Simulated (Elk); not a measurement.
# Which kernel shows the exciton? All-electron spectra of BeSe (F-43m), part 2 of 2

Wanted: ε₂ and ε(0) of BeSe (F-43m) at five levels, with cost.

Elk 11.2.3 (patched build); PBE with a scissors shift, linear response and BSE, all-electron APW+lo. Known limits of the many-body steps: not at the basis limit; coarse k mesh; bindings not settled in the k mesh.

So far. Step 8 (Adiabatic LDA kernel): ε(0) = 5.89, tallest peak 25.6 at 7.51 eV. Step 10 (BSE): ε(0) = 6.78, tallest peak 31.8 at 5.81 eV; lowest state 5.364 eV.

The database entry behind the starting cell differs from later determinations by our own check (about 1.3 % short), so it need not match the best structure at ambient conditions.

### Step 11. BSE, triplet (no exchange term)

Level of this step: Bethe-Salpeter equation on PBE with a scissors shift, all-electron APW+lo (Elk).

elk.in reads:

```
tasks
  185
  186
  187

xctype
  20

rgkmax
  8.5

gmaxvr
  18.0

lmaxapw
  10

lmaxo
  8

nxlo
  2

lorbcnd
  .true.

autolinengy
  .true.

tshift
  .false.

ngridk
  4 4 4

vkloff
  0.05 0.15 0.25

nempty
  10

swidth
  0.00551

scissor
  0.04112

gmaxrf
  2.5

wplot
  296 100 0
  0.0 0.5444

optcomp
  1 1
  2 2
  3 3

nvbse
  3

ncbse
  3

hxbse
  .false.

sppath
  './'

avec
  -0.0000000000 4.7904557259 4.7904557259
  4.7904557259 0.0000000000 4.7904557259
  4.7904557259 4.7904557259 -0.0000000000

atoms
  2
  'Be.in'
  1
  0.0000000000 0.0000000000 0.0000000000
  'Se.in'
  1
  0.2500000000 0.2500000000 0.2500000000
```

Run with:

```bash
OMP_NUM_THREADS=4 elk > log
```

Numbers of over 12 decimals in the logs are rounded to 6 here.

Output:

```text
┌─────────────────────────────────┐
│ Elk code version 11.2.3 started │
└─────────────────────────────────┘

Info(readinput): the functional depends on the density's gradient
 muffin-tin radial points multiplied by    2.00000
 (not where nrmtscf is given)

┌────────────────────┐
│ Current task : 185 │
└────────────────────┘
Info(checkmt): changed muffin-tin radius of species 1 (Be) from   1.8000 to   1.7566
Info(checkmt): changed muffin-tin radius of species 2 (Se) from   2.4000 to   2.3421

Info(writehmlbse): setting up BSE Hamiltonian matrix
Info(hmldbse): 1 of 64 k-points
Info(hmldbse): 2 of 64 k-points
[... further progress lines ...]

Info(writehmlbse): BSE Hamiltonian matrix written to HMLBSE.OUT

┌────────────────────┐
│ Current task : 186 │
└────────────────────┘
Info(writeevbse): diagonalising the BSE Hamiltonian matrix

Info(writeevbse):
 BSE eigenvectors and eigenvalues written to EVBSE.OUT
 BSE eigenvalues written to EIGVAL_BSE.OUT

┌────────────────────┐
│ Current task : 187 │
└────────────────────┘

Info(dielectric_bse):
 dielectric tensor written to EPSILON_BSE_ij.OUT
 for components
  i = 1, j = 1
  i = 2, j = 2
  i = 3, j = 3

┌──────────────────┐
│ Elk code stopped │
└──────────────────┘
```

Wall time 25 s (4 threads of Arm Neoverse V1, shared host); peak memory 0.12 GiB; 97 s of CPU time.

The lowest triplet lies at 5.296 eV; without spin-orbit coupling triplets are dark, so no spectrum is read.

### Step 12. BSE, no direct term

Changes to elk.in since step 11:

```diff
@@ -65,3 +65,3 @@
 
-hxbse
+hdbse
   .false.
```

Run with:

```bash
OMP_NUM_THREADS=4 elk > log
```

Output:

```text
┌─────────────────────────────────┐
│ Elk code version 11.2.3 started │
└─────────────────────────────────┘

Info(readinput): the functional depends on the density's gradient
 muffin-tin radial points multiplied by    2.00000
 (not where nrmtscf is given)

┌────────────────────┐
│ Current task : 185 │
└────────────────────┘
Info(checkmt): changed muffin-tin radius of species 1 (Be) from   1.8000 to   1.7566
Info(checkmt): changed muffin-tin radius of species 2 (Se) from   2.4000 to   2.3421

Info(writehmlbse): setting up BSE Hamiltonian matrix
Info(hmlxbse): 1 of 64 k-points
Info(hmlxbse): 2 of 64 k-points
[... further progress lines ...]

Info(writehmlbse): BSE Hamiltonian matrix written to HMLBSE.OUT

┌────────────────────┐
│ Current task : 186 │
└────────────────────┘
Info(writeevbse): diagonalising the BSE Hamiltonian matrix

Info(writeevbse):
 BSE eigenvectors and eigenvalues written to EVBSE.OUT
 BSE eigenvalues written to EIGVAL_BSE.OUT

┌────────────────────┐
│ Current task : 187 │
└────────────────────┘

Info(dielectric_bse):
 dielectric tensor written to EPSILON_BSE_ij.OUT
 for components
  i = 1, j = 1
  i = 2, j = 2
  i = 3, j = 3

┌──────────────────┐
│ Elk code stopped │
└──────────────────┘
```

Run time: 11 s. Hardware: 4 threads; peak memory 0.12 GiB; 52 s of CPU time.

ε(0) = 5.62, tallest peak 25.0 at 7.56 eV; lowest state 5.920 eV.

### Step 13. BSE, fewer transitions

Changes to elk.in since step 12:

```diff
@@ -60,9 +60,6 @@
 nvbse
-  3
+  2
 
 ncbse
-  3
-
-hdbse
-  .false.
+  2
```

Run with:

```bash
OMP_NUM_THREADS=4 elk > log
```

Output:

```text
┌─────────────────────────────────┐
│ Elk code version 11.2.3 started │
└─────────────────────────────────┘

Info(readinput): the functional depends on the density's gradient
 muffin-tin radial points multiplied by    2.00000
 (not where nrmtscf is given)

┌────────────────────┐
│ Current task : 185 │
└────────────────────┘
Info(checkmt): changed muffin-tin radius of species 1 (Be) from   1.8000 to   1.7566
Info(checkmt): changed muffin-tin radius of species 2 (Se) from   2.4000 to   2.3421

Info(writehmlbse): setting up BSE Hamiltonian matrix
Info(hmlxbse): 1 of 64 k-points
Info(hmlxbse): 2 of 64 k-points
[... further progress lines ...]

Info(writehmlbse): BSE Hamiltonian matrix written to HMLBSE.OUT

┌────────────────────┐
│ Current task : 186 │
└────────────────────┘
Info(writeevbse): diagonalising the BSE Hamiltonian matrix

Info(writeevbse):
 BSE eigenvectors and eigenvalues written to EVBSE.OUT
 BSE eigenvalues written to EIGVAL_BSE.OUT

┌────────────────────┐
│ Current task : 187 │
└────────────────────┘

Info(dielectric_bse):
 dielectric tensor written to EPSILON_BSE_ij.OUT
 for components
  i = 1, j = 1
  i = 2, j = 2
  i = 3, j = 3

┌──────────────────┐
│ Elk code stopped │
└──────────────────┘
```

Elapsed: 25 s, on 4 threads; peak memory 0.11 GiB.

ε(0) = 5.95, tallest peak 31.5 at 5.91 eV; lowest state 5.372 eV.

### Step 14. BSE, beyond Tamm-Dancoff

Changes to elk.in since step 13:

```diff
@@ -60,6 +60,9 @@
 nvbse
-  2
+  3
 
 ncbse
-  2
+  3
+
+bsefull
+  .true.
```

Run with:

```bash
OMP_NUM_THREADS=4 elk > log
```

Output:

```text
┌─────────────────────────────────┐
│ Elk code version 11.2.3 started │
└─────────────────────────────────┘

Info(readinput): the functional depends on the density's gradient
 muffin-tin radial points multiplied by    2.00000
 (not where nrmtscf is given)

┌────────────────────┐
│ Current task : 185 │
└────────────────────┘
Info(checkmt): changed muffin-tin radius of species 1 (Be) from   1.8000 to   1.7566
Info(checkmt): changed muffin-tin radius of species 2 (Se) from   2.4000 to   2.3421

Info(writehmlbse): setting up BSE Hamiltonian matrix
Info(hmlxbse): 1 of 64 k-points
Info(hmlxbse): 2 of 64 k-points
[... further progress lines ...]

Info(writehmlbse): BSE Hamiltonian matrix written to HMLBSE.OUT

┌────────────────────┐
│ Current task : 186 │
└────────────────────┘
Info(writeevbse): diagonalising the BSE Hamiltonian matrix

Info(writeevbse):
 BSE eigenvectors and eigenvalues written to EVBSE.OUT
 BSE eigenvalues written to EIGVAL_BSE.OUT

┌────────────────────┐
│ Current task : 187 │
└────────────────────┘

Info(dielectric_bse):
 dielectric tensor written to EPSILON_BSE_ij.OUT
 for components
  i = 1, j = 1
  i = 2, j = 2
  i = 3, j = 3

┌──────────────────┐
│ Elk code stopped │
└──────────────────┘
```

Elapsed: 57 s, on 4 threads; peak memory 0.14 GiB; 3.5 min of CPU time.

ε(0) = 6.80, tallest peak 32.1 at 5.76 eV; lowest state 5.363 eV.

### Step 15. BSE, another G cutoff than the screening file's

Changes to elk.in since step 14:

```diff
@@ -48,3 +48,3 @@
 gmaxrf
-  2.5
+  3.5
 
@@ -64,5 +64,2 @@
   3
-
-bsefull
-  .true.
```

Run with:

```bash
OMP_NUM_THREADS=4 elk > log
```

Output:

```text
┌─────────────────────────────────┐
│ Elk code version 11.2.3 started │
└─────────────────────────────────┘

Info(readinput): the functional depends on the density's gradient
 muffin-tin radial points multiplied by    2.00000
 (not where nrmtscf is given)

┌────────────────────┐
│ Current task : 185 │
└────────────────────┘
Info(checkmt): changed muffin-tin radius of species 1 (Be) from   1.8000 to   1.7566
Info(checkmt): changed muffin-tin radius of species 2 (Se) from   2.4000 to   2.3421

Info(writehmlbse): setting up BSE Hamiltonian matrix
Info(hmlxbse): 1 of 64 k-points
Info(hmlxbse): 2 of 64 k-points
[... further progress lines ...]

Error(getcfgq): the file is not of this copy's label : EPSINV.OUT
 make it anew with this program

Program received signal SIGSEGV: Segmentation fault - invalid memory reference.

Program received signal SIGSEGV: Segmentation fault - invalid memory reference.
```

Elapsed: 9.8 s, on 4 threads; peak memory 0.12 GiB.

The run stopped with an error after 9.8 s.

The program's words: Error(getcfgq): the file is not of this copy's label : EPSINV.OUT make it anew with this program Program received signal SIGSEGV: Segmentation fault - invalid memory reference.

The fault put into this input: another G cutoff than the screening file's.

### Step 16. The spectra together

All on the shifted 4×4×4 mesh, broadened by 0.15 eV. Times are wall times on 4 threads of Arm Neoverse V1, shared host, good to a factor of about two. BSE times leave out the screening step.

```csv
level,ε(0),tallest peak (eV),height,lowest state (eV),binding (eV),time
independent particles,6.36,7.46,30.6,-,-,1.6 s
RPA with local fields,5.75,7.51,24.3,-,-,3.7 s
bootstrap kernel,6.43,6.46,29.8,-,-,3.8 s
adiabatic LDA kernel,5.89,7.51,25.6,-,-,4.8 s
BSE,6.78,5.81,31.8,5.364,0.544,34 s
"BSE, triplet (no exchange term)",-,-,-,5.296,0.612,25 s
"BSE, no direct term",5.62,7.56,25.0,5.920,-0.012,11 s
"BSE, fewer transitions",5.95,5.91,31.5,5.372,0.536,25 s
"BSE, beyond Tamm-Dancoff",6.80,5.76,32.1,5.363,0.545,57 s
```

### Step 17. Summary of results

```yaml
pbe_gap: 2.53 eV
tb09_gap: 3.46 eV (loop not fully converged; the shift rests on it)
lowest_exciton_bse: 5.36 eV (not settled in the k mesh)
kernel_nearest_to_bse: bootstrap kernel
```

In words: Judged by the weight under ε₂ up to 1 eV above the direct gap, bootstrap kernel comes nearest to BSE (66 % of it); the others hold 43 % (independent particles), 38 % (adiabatic LDA kernel) and 36 % (RPA with local fields). BSE puts the lowest exciton at 5.36 eV, 0.54 eV under the least direct gap on this mesh; one mesh cell's Coulomb term is 0.56 eV, so the binding is not shown settled. Local fields lower ε(0) from 6.36 to 5.75. BSE gives 6.78 from its narrow window of bands, against 5.62 without the direct term. No kernel puts its tallest peak under the direct gap; smaller peaks under it are not judged by this test. The variant «triplet (no exchange term)» moves the lowest state by −0.068 eV. The variant «no direct term» moves the lowest state by +0.557 eV. The variant «fewer transitions» moves the lowest state by +0.009 eV. The variant «beyond Tamm-Dancoff» moves the lowest state by under 1 meV. The mesh is coarse, so peak shapes are jagged and only trends between levels carry over. The shifted mesh breaks the symmetry, so axes that should agree can differ.

[Paths, hosts, dates, memory and timing lines, banners, echoed tables and standing remarks are left out of the program output.]

[Logs are printed without paths, hosts, clocks, repeated set-up lines and the standing remarks that a program may print on its own settings, such as how far it seeks lower states.]

[Runs of the session that timed out or met a known fault of the program may be left out.]

[Hosts, paths, dates, database ids (printed as entryN), source tags and the programs' standing remarks are cut or masked in the printed files.]
